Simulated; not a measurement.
# Levels of theory for the phonons of LiVO2 (R-3m), part 2 of 4

Wanted: the same phonon run on LiVO2 (R-3m) at several levels of theory.

DFT PBEsol+U, scalar-relativistic, plane waves, PAW; PAW set soft_1 (the session's first sound run).

So far. Step 3 (A magnetic order at the starting cell, 8 atoms): At this level the gap is 1.67 eV on the k-mesh of the self-consistent run, which can miss the band edges. The cell carries a net spin moment of 0.00 μB and an absolute one of 4.08 μB, so the moments cancel. Step 7 (The orders compared): The start carried on is the antiferromagnetic, q = (0.5, 0.5, 0) one.

**10. Relaxing to small forces for the phonons**

Phonons need a cell at rest on their own settings, so the relaxation is repeated with tight tolerances on forces and stress on the k mesh and occupations of the first response run.

The input, input.yaml:

```yaml
crystal:
  lattice:
    - [2.9139656394, 0.0, 0.0]
    - [0.0, 5.0802564393, -0.030553724]
    - [0.0, -1.7239555352, 4.8463836898]
  atoms:
    - { symbol: Li, position: [0.0, 0.0, 0.0] }
    - { symbol: Li, position: [0.5, 0.5, 0.0] }
    - { symbol: V, position: [0.0, 0.5, 0.5], spin: 1.63 }
    - { symbol: V, position: [0.5, 0.0, 0.5], spin: -1.63 }
    - { symbol: O, position: [0.0, 0.2396027494, 0.7313462438] }
    - { symbol: O, position: [0.5, 0.7396027494, 0.7313462438] }
    - { symbol: O, position: [0.0, 0.7603972506, 0.2686537562] }
    - { symbol: O, position: [0.5, 0.2603972506, 0.2686537562] }
kpoints:
  mp_grid: { grid: [8, 6, 6] }
hamiltonian:
  xc: pbesol
  hubbard:
    sites: [{ species: V, l: d, u_eff: 3.25 }]
    projectors: ortho-atomic
  pseudopotentials: { kind: paw, paw: { folder: soft_1 }, xc_functional: pbe }
scf:
  occupations: { method: gaussian, width: 0.02 }
output:
  forces: true
  stress: true
  eigenvalues: true
  populations: true
  write_density: true
  write_potential: true
  elf: true
  volumetric_format: npy
magnetization:
  spin_polarized: true
relax:
  adjacent_minimum: "off"
  f_tol: 0.001
  max_steps: 60
  cell: { stress_tol: 0.01 }
```

Run with:

```sh
dft run input.yaml --threads 4 --pin off --max-ram 16384MiB --backend cpu --events-out ev --progress --plain --runs-dir out
```

Numbers of over 12 decimals in the logs are rounded to 6 here.

The program printed:

```text
[...]
Crystal: 8 atoms, lattice volume = 71.591 Å³
Basis set: ecut = 420 eV, 1367 PW (Γ), exchange–correlation on 40×72×72 points (8 copies of the dense FFT grid, shifted against one another)
Bands: 38, of which v1, the nominal top of the filled ones, is band 28 counted from 1 (27 counted from 0)
Symmetry: 4 space group operations
[...]
--- Löwdin populations: 8 sites ---
  site symbol       q [e]    m [muB]
     0     Li      2.2778    -0.0038
     1     Li      2.2778     0.0038
     2      V     11.7158     1.9070
     3      V     11.7158    -1.9070
     4      O      6.9161     0.0102
     5      O      6.9161    -0.0102
     6      O      6.9161     0.0102
     7      O      6.9161    -0.0102
  spilling = 0.006223 (of n_electrons = 56.000000)
[key lines of the parts left out:]
SCF converged after 8 iterations
Magnetization: 0.0000 μB (28.0000 up, 28.0000 down)
Free energy (F): -8423.574829 eV
Fermi energy:    10.837896 eV
P = ⅓ Tr σ = -0.0023 GPa (-0.023 kbar)
```

The job ended after 38 s (4 threads of Arm Neoverse V1, shared host; peak memory 0.92 GiB; 2.5 min of CPU time).

Little changed from the start: no atom moved by 0.005 Å and no cell edge by 0.1 %.

Numbers from this step:

```
site moments      : -0.002444, 0.002444, 1.483, -1.483, 0.006176, -0.006176, 0.006176, -0.006176 μB
pressure          : -0.002334 GPa
gap on the k-mesh : 1.457 eV
gap by spin       : 1.457, 1.457 eV
```

Spin density in the bc plane at fractional x = 0.000, with atoms of Li and V and O within 0.2 Å of it.

Values in e/Å³, 14 rows by 14 columns, each cell a mean:
```
 0.0  0.0  0.0  0.0  0.0  0.0  0.0  0.0  0.0  0.0  0.0  0.0  0.0  0.0
 0.0  0.0  0.0  0.0  0.0  0.0  0.0  0.0  0.0  0.0  0.0  0.0  0.0  0.0
 0.0  0.0  0.0  0.0  0.0  0.0  0.0  0.0  0.0  0.0  0.0  0.0  0.0  0.0
 0.0  0.0  0.0  0.0 -0.1  0.0  0.0  0.0  0.0  0.0  0.0  0.0  0.0  0.0
 0.0  0.0  0.1  0.0 -0.1  0.0  0.1  0.1  0.0  0.1  0.1  0.0  0.0  0.0
 0.0  0.0  0.0  0.0  0.0  0.0  0.3  0.8  0.7  0.5  0.1  0.0  0.0  0.0
 0.0  0.0  0.0  0.0  0.1  0.5  1.4  2.0  1.4  0.5  0.1  0.0  0.0  0.0
 0.0  0.0  0.0  0.1  0.3  1.0  1.3  1.3  0.3  0.1  0.0  0.0  0.0  0.0
 0.0  0.0  0.0  0.1  0.2  0.2  0.2  0.3  0.0  0.0  0.0  0.0  0.0  0.0
 0.0  0.0  0.0  0.0  0.0  0.0  0.0  0.0  0.0 -0.1 -0.1  0.0  0.0  0.0
 0.0  0.0  0.0  0.0  0.0  0.0  0.0  0.0  0.0  0.0  0.0 -0.1  0.0  0.0
 0.0  0.0  0.0  0.0  0.0  0.0  0.0  0.0  0.0  0.0  0.0  0.0  0.0  0.0
 0.0  0.0  0.0  0.0  0.0  0.0  0.0  0.0  0.0  0.0  0.0  0.0  0.0  0.0
 0.0  0.0  0.0  0.0  0.0  0.0  0.0  0.0  0.0  0.0  0.0  0.0  0.0  0.0
```
Columns run along b (5.1 Å), rows up along c (5.1 Å). Atoms in or near the plane, at fractional coordinates: Li at (0.00, 0.00), V at (0.50, 0.50), O at (0.24, 0.73), O at (0.76, 0.27).

ELF in the bc plane at fractional x = 0.000, with atoms of Li and V and O within 0.2 Å of it. It is the smooth field of the valence electrons, not physical close to the nuclei.

Ten even steps from '0' (0.02) to '9' (0.97), each cell a mean:
```
71146520000018
01688751000001
16877861000000
37746840000000
37767512210000
26775146651000
13431467741221
10113777414663
10002444157785
10000001475576
00000002785685
00000003788861
52000002577511
95000000132007
```
Columns run along b (5.1 Å), rows up along c (5.1 Å). Atoms in or near the plane, at fractional coordinates: Li at (0.00, 0.00), V at (0.50, 0.50), O at (0.24, 0.73), O at (0.76, 0.27).

Valence density in the bc plane at fractional x = 0.000, with atoms of Li and V and O within 0.2 Å of it. It is the smooth field of the valence electrons, not physical close to the nuclei.

Values in e/Å³, 14 rows by 14 columns, each cell a mean:
```
 4  1  0  0  0  0  0  0  0  0  0  0  0  4
 0  0  0  1  1  1  0  0  0  0  0  0  0  0
 0  0  2  5  4  2  0  0  0  0  0  0  0  0
 0  1  4  7  5  2  0  0  0  0  0  0  0  0
 0  1  4  5  3  1  1  1  1  0  0  0  0  0
 0  1  1  1  1  1  4  7  5  2  0  0  0  0
 0  0  0  0  0  3 10 15  8  2  0  0  0  0
 0  0  0  0  1  4 10 10  4  1  1  1  1  0
 0  0  0  0  0  2  3  2  1  1  2  3  2  1
 0  0  0  0  0  0  0  0  1  2  6  6  3  1
 0  0  0  0  0  0  0  0  1  3  7  5  2  0
 0  0  0  0  0  0  0  0  1  2  3  2  1  0
 2  1  0  0  0  0  0  0  0  1  1  0  0  1
 8  2  0  0  0  0  0  0  0  0  0  0  0  4
```
Columns run along b (5.1 Å), rows up along c (5.1 Å). Atoms in or near the plane, at fractional coordinates: Li at (0.00, 0.00), V at (0.50, 0.50), O at (0.24, 0.73), O at (0.76, 0.27).

The largest force component left is 0.58 meV/Å and the pressure is -0.002 GPa, within the tolerances set. The cell now holds 8.95 Å³/atom. Within 0.01 Å the structure now has space group C2/m, not the R-3m of the start.

**11. Phonons at this level, U eff V: 3.25 eV, level PBEsol+U, PAW; PAW set soft 1**

Phonons at the base level, against which the other rungs are read.

input.yaml, the sections that differ from step 10:

```yaml
crystal:
  lattice:
    - [2.9137867966, 0.0, 0.0]
    - [0.0, 5.0812090552, -0.0314370427]
    - [0.0, -1.7251233005, 4.8460767372]
  atoms:
    - { symbol: Li, position: [0.0, 0.0, 0.0] }
    - { symbol: Li, position: [0.5, 0.5, 0.0] }
    - { symbol: V, position: [0.0, 0.5, 0.5], spin: 1.63 }
    - { symbol: V, position: [0.5, 0.0, 0.5], spin: -1.63 }
    - { symbol: O, position: [0.0, 0.239683842, 0.7313611933] }
    - { symbol: O, position: [0.5, 0.739683842, 0.7313611933] }
    - { symbol: O, position: [0.0, 0.760316158, 0.2686388067] }
    - { symbol: O, position: [0.5, 0.260316158, 0.2686388067] }
scf:
  occupations: { method: gaussian, width: 0.02 }
  convergence: { dr2_threshold: 1.0e-10 }
output:
  eigenvalues: true
  populations: true
phonons:
  method: dfpt
  dielectric: true
  rigid_motions: translations
# kpoints, hamiltonian, magnetization: as in step 10
# relax: removed
```

The program printed:

```text
[...]
Crystal: 8 atoms, lattice volume = 71.591 Å³
Basis set: ecut = 420 eV, 1367 PW (Γ), exchange–correlation on 40×72×72 points (8 copies of the dense FFT grid, shifted against one another)
Bands: 38, of which v1, the nominal top of the filled ones, is band 28 counted from 1 (27 counted from 0)
Symmetry: 4 space group operations
[...]
k-points: 100 of 288
[...]
Starting moments: Σ|m| = 3.26 μB on 2 of 8 sites
[...]
SCF 1 converged in 28 iterations: F = -8423.574829 eV  dr2 = 4.90e-11
[...]
Symmetry: 2 space group operations
k-points: 148 of 288
[...]
a single point of the input's cell can leave the moments in the input for a lower state (scf.lower_state_search): this run first made a single point of its cell. This run's own SCFs start from the density of the state that the single point found, with the moments in the input. The single point stayed on the moments in the input.
k-points: 148 of 288 (irreducible under 1 space group operation, time reversal used)
Stability of the state it starts from, as read at its close in the collinear treatment: not read negative (Ritz values of 1 − χ₀K, real part plus size of imaginary part, from 0.11 to 0.11, by its mixing steps under the symmetry group of the SCF that read it); its run was given moments
[...]
SCF iter   3: F=-8423.574829 eV  HF=-8423.574829 eV  |F-HF|=1.82e-12  |Δ(HF+E_count)|=  7.28e-12  Δρ=9.22e-8 (↑9.22e-8 ↓9.22e-8)  dr2=1.62e-11  dr2_m=1.98e-12  M=0.000 μB ∫|m|=3.992 μB  ethr=1.00e-12  ⟨swp⟩=3.9  Hψ=20249  notcnv=0
SCF 2 converged in 3 iterations: F = -8423.574829 eV  dr2 = 1.62e-11
NSCF: frozen V_eff on 2 k-points
[...]
DFPT response loops at q = (0, 0, 0) (fractional): preconditioner auto → Resta (q_TF=auto, 2.619 Å⁻¹)  ε∞=6.4 (no band partly filled); β = 1.00, the filter's whole step (`scf.mixing.beta` (0.30) is not read by the response loops at its default; to damp them type it under 1.00, their step now; it binds the ground state too); Anderson in place of MSR1
DFPT response loops at Γ: preconditioner auto → Resta (q_TF=auto, 2.619 Å⁻¹)  ε∞=6.4 (no band partly filled); β = 1.00, the filter's whole step (`scf.mixing.beta` (0.30) is not read by the response loops at its default; to damp them type it under 1.00, their step now; it binds the ground state too); Broyden in place of MSR1
── the response to a field inside a basis, on 8×6×6 k-points: an SCF that follows is theirs, and a resumed run solves both again ──
Bands: 29, of which v1, the nominal top of the filled ones, is band 28 counted from 1 (27 counted from 0)
k-points: 72 of 288
[...]
Eigensolver: Dense (144 Hₖ)
SCF iter   1: F=—  HF=-8423.538034 eV  |F-HF|=—  |Δ(HF+E_count)|=         —  Δρ=2.08e-4 (↑2.08e-4 ↓2.08e-4)  dr2=2.44e-5  dr2_m=2.57e-6  M=0.000 μB ∫|m|=3.991 μB  β_m=0.30  ethr=1.00e-1
[...]
SCF iter   7: F=-8423.538055 eV  HF=-8423.538055 eV  |F-HF|=1.64e-11  |Δ(HF+E_count)|=  2.95e-10  Δρ=1.86e-7 (↑1.86e-7 ↓1.86e-7)  dr2=9.58e-11  dr2_m=2.01e-12  M=0.000 μB ∫|m|=3.991 μB  ethr=3.67e-12
SCF 1 converged in 7 iterations: F = -8423.538055 eV  dr2 = 9.58e-11
[...]
SCF converged after 3 iterations
Magnetization: 0.0000 μB (28.0000 up, 28.0000 down)
Absolute magnetization: 4.0103 μB (∫|ρ↑−ρ↓|, with the PAW one-centre terms)
[...]
Per-site moments (μB) at R_I (Å): [(-0.00244363, 0.878390), (0.00244363, 0.878390), (1.482766, 0.828410), (-1.482766, 0.828410), (0.00617602, 0.828410), (-0.00617602, 0.828410), (0.00617602, 0.828410), (-0.00617602, 0.828410)]
Free energy (F): -8423.574829 eV
[...]
Internal energy: -8423.574829 eV  (E = F + TS)
E sigma→0 (E₀):  -8423.574829 eV
Fermi energy:    10.837891 eV
[...]
--- Band table (eV; the first three rows and the last of 296) ---
  k-point 0 ↑: bands = [... 24 lower, 8.2280, 8.2787, 9.1733, 9.2278, 11.5664, 12.7308, 14.0895, 14.1634, ... 6 higher]
  k-point 1 ↑: bands = [... 24 lower, 8.2058, 8.2577, 9.1751, 9.2810, 11.6159, 12.7527, 14.0689, 14.1320, ... 6 higher]
  k-point 2 ↑: bands = [... 24 lower, 8.1624, 8.2164, 9.1772, 9.3653, 11.7037, 12.7820, 14.0262, 14.0766, ... 6 higher]
  k-point 147 ↓: bands = [... 24 lower, 7.0884, 7.1308, 9.1699, 9.2635, 12.1623, 13.3256, 14.1560, 14.3962, ... 6 higher]
Occupation matrices written to <dir>
--- Phonons (Γ-DFPT): 18 representative perturbations + reference (Σ response iterations 178) ---
  k mesh reduced under 1 symmetry operation, with k and −k counted as one. Each operation leaves every solved perturbation unchanged. A smaller set is not considered because the run has a Hubbard term
  ASR residual: 4.825e-5 → 0.000e0 eV/Å²; symmetrization residual: 1.293e-7 eV/Å²
  ASR residual per site (eV/Å²): 1.86e-5 1.86e-5 4.82e-5 4.82e-5 4.48e-5 4.48e-5 4.48e-5 4.48e-5
  Γ frequencies (cm⁻¹): 0.00 0.00 0.00 202.82 207.19 224.24 230.63 262.15 277.60 358.31 364.01 364.93 377.86 384.71 388.02 388.71 418.35 430.49 467.83 475.14 565.65 568.69 576.07 578.37
  ε∞ (high-frequency dielectric tensor):
        6.077277     0.000000     0.000000
        0.000000     5.128197     0.088628
        0.000000     0.088628     3.630865
  ε⁰ (static dielectric tensor: ions relaxed, cell fixed):
       17.926625     0.000000     0.000000
        0.000000    14.252042     0.424319
        0.000000     0.424319    11.545057
  ε⁰ − ε∞ (ionic part):
       11.849348     0.000000     0.000000
        0.000000     9.123845     0.335691
        0.000000     0.335691     7.914192
  softest optical mode at Γ: 202.82 cm⁻¹; the repairs (sum rule, projections) moved no ω² at Γ by more than (1.01 cm⁻¹)²
  Born effective charges Z* (e; rows j = field, columns β = displacement):
    site 0:
         1.06892    0.00000    0.00000
         0.00000    1.07969    0.02837
         0.00000    0.00475    1.58703
    site 1:
         1.06892    0.00000    0.00000
         0.00000    1.07968    0.02837
         0.00000    0.00475    1.58703
    site 2:
         3.92264    0.00000    0.00000
         0.00000    3.22648    0.12890
         0.00000    0.11720    1.80886
    site 3:
         3.92263    0.00000    0.00000
         0.00000    3.22648    0.12890
         0.00000    0.11719    1.80886
    site 4:
        -2.49578    0.00000    0.00000
         0.00000   -2.15308   -0.07864
         0.00000   -0.06097   -1.69795
    site 5:
        -2.49578    0.00000    0.00000
         0.00000   -2.15308   -0.07864
         0.00000   -0.06097   -1.69795
    site 6:
        -2.49578    0.00000    0.00000
         0.00000   -2.15308   -0.07864
         0.00000   -0.06097   -1.69795
    site 7:
        -2.49578    0.00000    0.00000
         0.00000   -2.15308   -0.07864
         0.00000   -0.06097   -1.69795
  Z* charge neutrality: 3.073e-3 e pre-enforcement
  solved inside a basis spanned on kpoints, on 8×6×6 k-points, its susceptibility summed on 12×8×8: ε∞ is read to err by 1.8e-2, Z* by 1.5e-2 e (field_mesh: kpoints solves on kpoints); Z* is corrected for what the basis lacks
  optical modes at Γ without the LO–TO term, one row a degenerate level:
      ω (cm⁻¹)  modes    IR ((D/Å)²/amu)
        202.82      1             0.0000
        207.19      1             0.0000
        224.24      1             6.0495
        230.63      1             7.4067
        262.15      1             0.0000
        277.60      1             0.0000
        358.31      1             0.0000
[...]
optical modes at Γ + LO–TO along q̂ = [1.0000, 0.0000, 0.0000]:
      ω (cm⁻¹)  modes    IR ((D/Å)²/amu)
[...]
optical modes at Γ + LO–TO along q̂ = [0.0000, 1.0000, 0.0000]:
      ω (cm⁻¹)  modes    IR ((D/Å)²/amu)
[...]
optical modes at Γ + LO–TO along q̂ = [0.0000, 0.0000, 1.0000]:
      ω (cm⁻¹)  modes    IR ((D/Å)²/amu)
[...]
384.71      1             0.0000
        388.02      1             0.0000
        388.71      1             0.0000
        418.35      1             0.0000
        430.49      1            51.4132
        467.82      1            36.2816
        475.14      1             0.0000
        544.32      1             3.0256
        568.69      1             0.0000
        576.07      1             0.0000
        578.37      1             0.0000
        674.23      1            33.6119
--- Löwdin populations: 8 sites ---
  site symbol       q [e]    m [muB]
     0     Li      2.2778    -0.0038
     1     Li      2.2778     0.0038
     2      V     11.7158     1.9070
     3      V     11.7158    -1.9070
     4      O      6.9161     0.0102
     5      O      6.9161    -0.0102
     6      O      6.9161     0.0102
     7      O      6.9161    -0.0102
  spilling = 0.006223 (of n_electrons = 56.000000)
```

The job ended after 11 min (4 threads; peak memory 5.5 GiB; 42 min of CPU time).

This step gave:

| Property | Result |
| --- | --- |
| sum-rule residual before enforcement | 4.82e-5 eV/Å² |
| miss of the charge sum rule | 0.003073 e |
| estimated error of the dielectric tensor | 0.01820 |
| estimated error of the Born charges | 0.01547 e |
| highest optical mode at the zone centre (no LO-TO term) | 578.4 cm⁻¹ |
| lowest optical zone-centre mode | 202.8 cm⁻¹ |
| mean high-frequency dielectric constant | 4.945 |
| largest Born charge (third of the trace) | 2.986 e |
| mean static dielectric constant | 14.57 |
| top of the zone-centre spectrum with the field | 676.1 cm⁻¹ |

Without the LO-TO term. Patterns of degenerate modes are one choice out of their space. Modes at Γ, with each element's share of the kinetic energy:

```
mode  frequency (cm⁻¹)  Li %  V %  O %
   1               0.0     8   57   36
   2               0.0     8   57   36
   3               0.0     8   57   36
   4             202.8    13   74   13
   5             207.2    17   67   16
   6             224.2    92    6    2
   7             230.6    92    6    2
   8             262.1    83   13    4
   9             277.6    21   58   21
  10             358.3    71    1   29
  11             364.0    67    2   31
  12             364.9     0    0  100
  13             377.9    70   27    3
  14             384.7     0    0  100
  15             388.0     0    0  100
  16             388.7     0    0  100
  17             418.4     0   20   80
  18             430.5     0   37   63
  19             467.8     0   38   62
  20             475.1     5    3   92
  21             565.6    25   41   34
  22             568.7    21   37   42
  23             576.1     0    0  100
  24             578.4     0    0  100
```

Displacements in mode 4 (202.8 cm⁻¹), the largest set to 1:
```
Li1  0.00  1.00 -0.31
Li2  0.00 -1.00  0.31
V3   0.00  0.17  0.92
V4   0.00 -0.17 -0.92
O5   0.00 -0.36 -0.35
O6   0.00  0.36  0.35
O7   0.00 -0.36 -0.35
O8   0.00  0.36  0.35
```

Displacements in mode 22 (568.7 cm⁻¹), the largest set to 1:
```
Li1  0.00 -1.00 -0.33
Li2  0.00  1.00  0.33
V3   0.00  0.47  0.22
V4   0.00 -0.47 -0.22
O5   0.00  0.05  0.69
O6   0.00 -0.05 -0.69
O7   0.00  0.05  0.69
O8   0.00 -0.05 -0.69
```

Optical modes at the zone centre, without and with the macroscopic field of the longitudinal modes; each column is sorted by frequency, so a row need not hold one and the same mode. Modes with and without the field, by row:

| rank among optical modes | no field (cm⁻¹) | q along (1, 0, 0) (cm⁻¹) | q along (0, 1, 0) (cm⁻¹) | q along (0, 0, 1) (cm⁻¹) |
| --- | --- | --- | --- | --- |
| 1 | 202.8 | 202.8 | 202.8 | 202.8 |
| 2 | 207.2 | 207.2 | 207.2 | 207.2 |
| 3 | 224.2 | 230.6 | 224.2 | 224.2 |
| 4 | 230.6 | 245.2 | 262.1 | 230.7 |
| 5 | 262.1 | 262.1 | 266 | 262.1 |
| 6 | 277.6 | 277.6 | 277.6 | 277.6 |
| 7 | 358.3 | 358.3 | 358.3 | 358.3 |
| 8 | 364 | 364 | 364.5 | 364.9 |
| 9 | 364.9 | 364.9 | 364.9 | 377.9 |
| 10 | 377.9 | 377.9 | 377.9 | 384.7 |
| 11 | 384.7 | 384.7 | 384.7 | 388 |
| 12 | 388 | 388 | 388 | 388.7 |
| 13 | 388.7 | 388.7 | 388.7 | 418.4 |
| 14 | 418.4 | 418.4 | 418.4 | 430.5 |
| 15 | 430.5 | 467.8 | 430.5 | 467.8 |
| 16 | 467.8 | 475.1 | 475.1 | 475.1 |
| 17 | 475.1 | 565.6 | 565 | 544.3 |
| 18 | 565.6 | 568.7 | 568.7 | 568.7 |
| 19 | 568.7 | 576.1 | 576.1 | 576.1 |
| 20 | 576.1 | 578.4 | 578.4 | 578.4 |
| 21 | 578.4 | 676.1 | 676.1 | 674.2 |

High-frequency dielectric tensor:

```
6.08 0.00 0.00
0.00 5.13 0.09
0.00 0.09 3.63
```

Born charge (rows field, columns displacement) (e), principal values of the symmetric part by kind of site:

| atom | atoms with these values | low | middle | high | mean |
| --- | --- | --- | --- | --- | --- |
| Li1 | 2 | 1.07 | 1.08 | 1.59 | 1.25 |
| V3 | 2 | 1.80 | 3.24 | 3.92 | 2.99 |
| O5 | 4 | -2.50 | -2.16 | -1.69 | -2.12 |

In full for V3:

```
3.92 0.00 0.00
0.00 3.23 0.13
0.00 0.12 1.81
```

Transverse modes. Infrared lines, with heights relative to the strongest:

```
position (cm⁻¹)  relative intensity
            203                 0.0
            207                 0.0
            224                  12
            231                  14
            262                 0.0
            278                 0.0
            358                 0.0
            364                  67
            365                 0.0
            378                 0.0
            385                 0.0
            388                 0.0
            389                 0.0
            418                 0.0
            430                 100
            468                  71
            475                 0.0
            566                 4.3
            569                 0.0
            576                 0.0
            578                 0.0
```

Acoustic zeros apart, the lowest mode solved is real, 203 cm⁻¹.

[end of part 2 of 4]

[Logs are printed without paths, hosts, clocks, repeated set-up lines and the standing remarks that a program may print on its own settings, such as how far it seeks lower states.]

[Hosts, paths, dates, database ids (printed as entryN), source tags and the programs' standing remarks are cut or masked in the printed files.]
